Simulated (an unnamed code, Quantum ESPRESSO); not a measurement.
# Bands by layer and vacuum level of trilayer T-MoS2, part 3 of 7

How far below the vacuum do the levels of trilayer T-MoS2 lie, and where along the normal do they sit?

The unnamed code and Quantum ESPRESSO 7.5; DFT, PBEsol, plane-wave PAW, default files, scalar-relativistic (the session's first sound run).

So far, work function, upper face (eV): step 2 (relaxation) 5.17.

## (3) Bands by layer (continued)

Regions along c: top from 20.1 to 26.4 Å, middle from 12.8 to 17.5 Å.

States with weight above 0.08 nearest the zero at K of the zone, within the window kept, -7.3 to 2.8 eV (levels that the program groups as degenerate share a row):

| E (eV) | weight, total | weight, top | weight, middle |
| --- | --- | --- | --- |
| -3.87 | 2.00 | 0.99 | 0.00 |
| -3.80 | 1.00 | 0.19 | 0.15 |
| -3.28 | 2.00 | 0.23 | 0.79 |
| -3.10 | 1.00 | 0.11 | 0.55 |
| 0.18 | 2.00 | 0.37 | 0.86 |
| 0.51 | 1.00 | 0.42 | 0.03 |
| 0.55 | 1.00 | 0.42 | 0.01 |
| 0.78 | 2.00 | 0.47 | 0.80 |
| 0.85 | 2.00 | 0.80 | 0.16 |
| 0.86 | 1.00 | 0.01 | 0.98 |

States with weight above 0.08 nearest the zero at Γ of the zone, within the window kept, -7.3 to 2.8 eV (levels that the program groups as degenerate share a row):

```
E (eV)  weight, total  weight, top  weight, middle
 -1.84           1.00         0.30            0.25
 -1.14           1.00         0.29            0.25
 -0.93           2.00         0.69            0.41
 -0.92           2.00         0.87            0.01
 -0.90           2.00         0.19            1.57
 -0.32           2.00         0.25            1.03
 -0.30           1.00         0.21            0.20
 -0.20           2.00         0.53            0.01
 -0.10           2.00         0.29            0.88
  0.08           1.00         0.09            0.54
```

States with weight above 0.08 nearest the zero at M of the zone, within the window kept, -7.3 to 2.8 eV (levels that the program groups as degenerate share a row):

| E (eV) | weight, total | weight, top | weight, middle |
| --- | --- | --- | --- |
| -1.87 | 1.00 | 0.15 | 0.50 |
| -1.84 | 1.00 | 0.13 | 0.50 |
| -1.61 | 1.00 | 0.28 | 0.01 |
| -1.41 | 1.00 | 0.15 | 0.46 |
| 1.16 | 1.00 | 0.49 | 0.00 |
| 1.16 | 1.00 | 0.49 | 0.00 |
| 1.19 | 1.00 | 0.00 | 1.00 |
| 1.76 | 1.00 | 0.24 | 0.40 |
| 1.89 | 1.00 | 0.43 | 0.01 |
| 2.04 | 1.00 | 0.18 | 0.56 |

The largest force component on a free atom is 0.098 eV/Å. The relaxation held a dispersion term that this run leaves out, so the two needn't agree; the term doesn't enter the levels. At the Fermi level the DOS is 3.78 states/eV a cell, and on the broadened curves Mo 4d holds 53 % of the total there.

## (4) With spin–orbit coupling

This step: DFT, PBEsol, plane-wave PAW, default files, with spin-orbit coupling (unnamed code).

Spin–orbit coupling splits and shifts levels of heavy atoms, so the bands are solved again with spinors.

The input, input.yaml:

```yaml
crystal:
  lattice:
    - [3.1709999998, 0.0, 0.0]
    - [-1.5854999999, 2.7461665552, 0.0]
    - [0.0, 0.0, 30.2874916668]
  atoms:
    - { symbol: S, position: [0.6666666667, 0.3333333333, 0.7401065162] }
    - { symbol: Mo, position: [0.0, 0.0, 0.6883508636] }
    - { symbol: S, position: [0.3333333333, 0.6666666667, 0.6365350384] }
    - { symbol: S, position: [0.0, 0.0, 0.5517201568] }
    - { symbol: Mo, position: [0.3333333333, 0.6666666667, 0.5] }
    - { symbol: S, position: [0.6666666667, 0.3333333333, 0.4482798432] }
    - { symbol: S, position: [0.3333333333, 0.6666666667, 0.3634649616] }
    - { symbol: Mo, position: [0.6666666667, 0.3333333333, 0.3116491364] }
    - { symbol: S, position: [0.0, 0.0, 0.2598934838] }
kpoints:
  mp_grid: { grid: [12, 12, 1] }
  band_path:
    path:
      - [0.3333333333333, 0.3333333333333, 0.0]
      - [0.0, 0.0, 0.0]
      - [0.5, 0.0, 0.0]
      - [0.3333333333333, 0.3333333333333, 0.0]
    npoints: 20
scf:
  occupations: { method: fermi_dirac, width: 0.02 }
  n_extra_bands: 20
hamiltonian:
  xc: pbesol
  pseudopotentials: { kind: paw_fr }
output:
  forces: true
  write_potential: true
  volumetric_format: []
  fatbands: true
magnetization:
  noncollinear: true
  spin_orbit: true
```

Command:

```sh
$ dft run input.yaml --threads 8 --pin off --max-ram 14336MiB --backend cpu --events-out ev --progress --plain --runs-dir out
```

Numbers of over 12 decimals in the logs are rounded to 6 here.

What it wrote:

```text
[...]
non-collinear run that drives no moment, with spin-orbit: no starting moment large enough to seed its density (crystal.atoms[].spin), no starting occupations that ask for one, no magnetisation constraint and no magnetic field, so the semilocal B_xc is pinned to zero
Crystal: 9 atoms, lattice volume = 263.746 Å³
Basis set: ecut = 420 eV, 5141 PW (Γ), exchange–correlation on 48×48×432 points (8 copies of the dense FFT grid, shifted against one another)
Bands: 98, of which v1, the nominal top of the filled ones, is band 78 counted from 1 (77 counted from 0)
Symmetry: 12 space group operations + 12 with time reversal
[...]
k-points: 19 of 144
Projection manifold: j_resolved (fully-relativistic pseudo-atomic orbitals)
[...]
SCF iter   1: F=—  HF=-20015.918375 eV  |F-HF|=—  |Δ(HF+E_count)|=         —  Δρ=6.94e-2  dr2=2.06e1  dr2_m=0.00e0 (ungated)  ethr=3.10e-3  |M|=0.00e0 ∫|m|=0.00e0 μB  |m|>n=0.0e0 m-floor=0.0e0 τ_xc=0.0e0  β_m=1.00  ⟨swp⟩=8.8  Hψ=5270  notcnv=0  defer=6
[...]
spin=Noncollinear: LDOS preconditioning applied to the charge; magnetization (m_x, m_y, m_z) channels mix plain (no charge-response kernel on spin).
SCF iter   2: F=—  HF=-20012.678353 eV  |F-HF|=—  |Δ(HF+E_count)|=    3.24e0  Δρ=4.22e-2  dr2=6.18e0  dr2_m=0.00e0 (ungated)  ethr=3.10e-3  |M|=0.00e0 ∫|m|=0.00e0 μB  |m|>n=0.0e0 m-floor=0.0e0 τ_xc=0.0e0  β_m=0.83  ⟨swp⟩=3.1  Hψ=2276  notcnv=0  defer=188
[...]
SCF iter   9: F=-20011.390375 eV  HF=-20011.390375 eV  |F-HF|=8.26e-10  |Δ(HF+E_count)|=   1.02e-7  Δρ=3.09e-6  dr2=3.16e-8  dr2_m=0.00e0 (ungated)  ethr=1.28e-10  |M|=0.00e0 ∫|m|=0.00e0 μB  |m|>n=0.0e0 m-floor=0.0e0 τ_xc=0.0e0  ⟨swp⟩=17.8  Hψ=8711  notcnv=0
SCF 1 converged in 9 iterations: F = -20011.390375 eV  dr2 = 3.16e-8
[...]
SCF converged after 9 iterations
Magnetization: |M| = 0.0000 μB,  M = (+0.0000, +0.0000, +0.0000) μB
Absolute magnetization: 0.0000 μB (∫|m|)
  site 0: m = (+0.0000, +0.0000, +0.0000) μB, |m| = 0.0000 μB  (R = 0.99 Å)
  site 1: m = (+0.0000, +0.0000, +0.0000) μB, |m| = 0.0000 μB  (R = 0.99 Å)
  site 2: m = (+0.0000, +0.0000, +0.0000) μB, |m| = 0.0000 μB  (R = 0.99 Å)
  site 3: m = (+0.0000, +0.0000, +0.0000) μB, |m| = 0.0000 μB  (R = 0.99 Å)
  site 4: m = (+0.0000, +0.0000, +0.0000) μB, |m| = 0.0000 μB  (R = 0.99 Å)
  site 5: m = (+0.0000, +0.0000, +0.0000) μB, |m| = 0.0000 μB  (R = 0.99 Å)
  site 6: m = (+0.0000, +0.0000, +0.0000) μB, |m| = 0.0000 μB  (R = 0.99 Å)
  site 7: m = (+0.0000, +0.0000, +0.0000) μB, |m| = 0.0000 μB  (R = 0.99 Å)
  site 8: m = (+0.0000, +0.0000, +0.0000) μB, |m| = 0.0000 μB  (R = 0.99 Å)
Free energy (F): -20011.390375 eV
[...]
Internal energy: -20011.385861 eV  (E = F + TS)
E sigma→0 (E₀):  -20011.388118 eV
Entropy (-TS):   -0.004514 eV (-0.502 meV/atom)
Fermi energy:    4.683830 eV
[...]
--- Forces (eV/Å), atoms counted from 1 ---
  atom   1  S      0.00000000    -0.00000000     0.07896227
  atom   2  Mo     0.00000000    -0.00000000     0.09903954
  atom   3  S      0.00000000     0.00000000     0.03951600
  atom   4  S     -0.00000000     0.00000000    -0.01242610
  atom   5  Mo    -0.00000000     0.00000000     0.00000000
  atom   6  S      0.00000000    -0.00000000     0.01242610
  atom   7  S      0.00000000    -0.00000000    -0.03951600
  atom   8  Mo     0.00000000     0.00000000    -0.09903954
  atom   9  S      0.00000000     0.00000000    -0.07896227
  max |Σ_I F_I| component: 4.16e-17 eV/Å
--- Band table (eV; the first three rows and the last of 19) ---
  k-point 0: bands = [... 74 lower, 4.3131, 4.3131, 4.3923, 4.3923, 4.4069, 4.4069, 4.4410, 4.4410, ... 16 higher]
  k-point 1: bands = [... 74 lower, 4.0886, 4.0886, 4.1471, 4.1471, 4.7337, 4.7337, 4.7652, 4.7652, ... 16 higher]
  k-point 2: bands = [... 74 lower, 3.7202, 3.7202, 3.8587, 3.8587, 4.9179, 4.9179, 5.1792, 5.1792, ... 16 higher]
  k-point 18: bands = [... 74 lower, 4.8638, 4.8638, 5.1717, 5.1717, 5.2594, 5.2594, 5.4543, 5.4543, ... 16 higher]
```

Elapsed: 2 min, on 8 threads of Arm Neoverse V1, shared host; peak memory 3.5 GiB.

Numbers from this step:

```yaml
free_energy: -20011.3904 eV
energy_at_zero_smearing: -20011.3881 eV
smearing_term_ts: 0.004514 eV
fermi_energy: 4.684 eV
work_function_upper_face: 5.176 eV
work_function_lower_face: 5.176 eV
```

Electronic bands along the path, in eV, zero at the Fermi level; # counts the bands kept:

```csv
point,#31,#32,#33,#34,#35,#36,#45,#46
K,0.18,0.18,0.18,0.18,0.49,0.49,0.87,0.87
halfway,-0.88,-0.88,-0.76,-0.76,-0.57,-0.57,1.36,1.36
Γ,-0.89,-0.89,-0.37,-0.37,-0.29,-0.29,-0.05,-0.05
halfway,-1.62,-1.62,-1.40,-1.40,-1.20,-1.20,0.98,0.98
M,-1.83,-1.83,-1.61,-1.61,-1.41,-1.41,1.90,1.90
halfway,-0.90,-0.90,-0.66,-0.66,-0.47,-0.47,1.54,1.54
K,0.18,0.18,0.18,0.18,0.49,0.49,0.87,0.87
```

The two runs compared:

| quantity | this run | base run | difference |
| --- | --- | --- | --- |
| work function, upper face (eV) | 5.1763 | 5.1727 | 0.00360 |
| work function, lower face (eV) | 5.1763 | 5.1727 | 0.00360 |

Of the bands kept, 16 cross the Fermi level on this path (spinor bands, one electron each).

[end of part 3 of 7]

[Logs are printed without paths, hosts, clocks, repeated set-up lines and the standing remarks that a program may print on its own settings, such as how far it seeks lower states.]

[Hosts, paths, dates, database ids (printed as entryN), source tags and the programs' standing remarks are cut or masked in the printed files.]

[Maps of the electrostatic potential energy from the unnamed code leave out the sawtooth potential of an applied field or a dipole correction, so their vacuum need not be flat; work functions include it.]
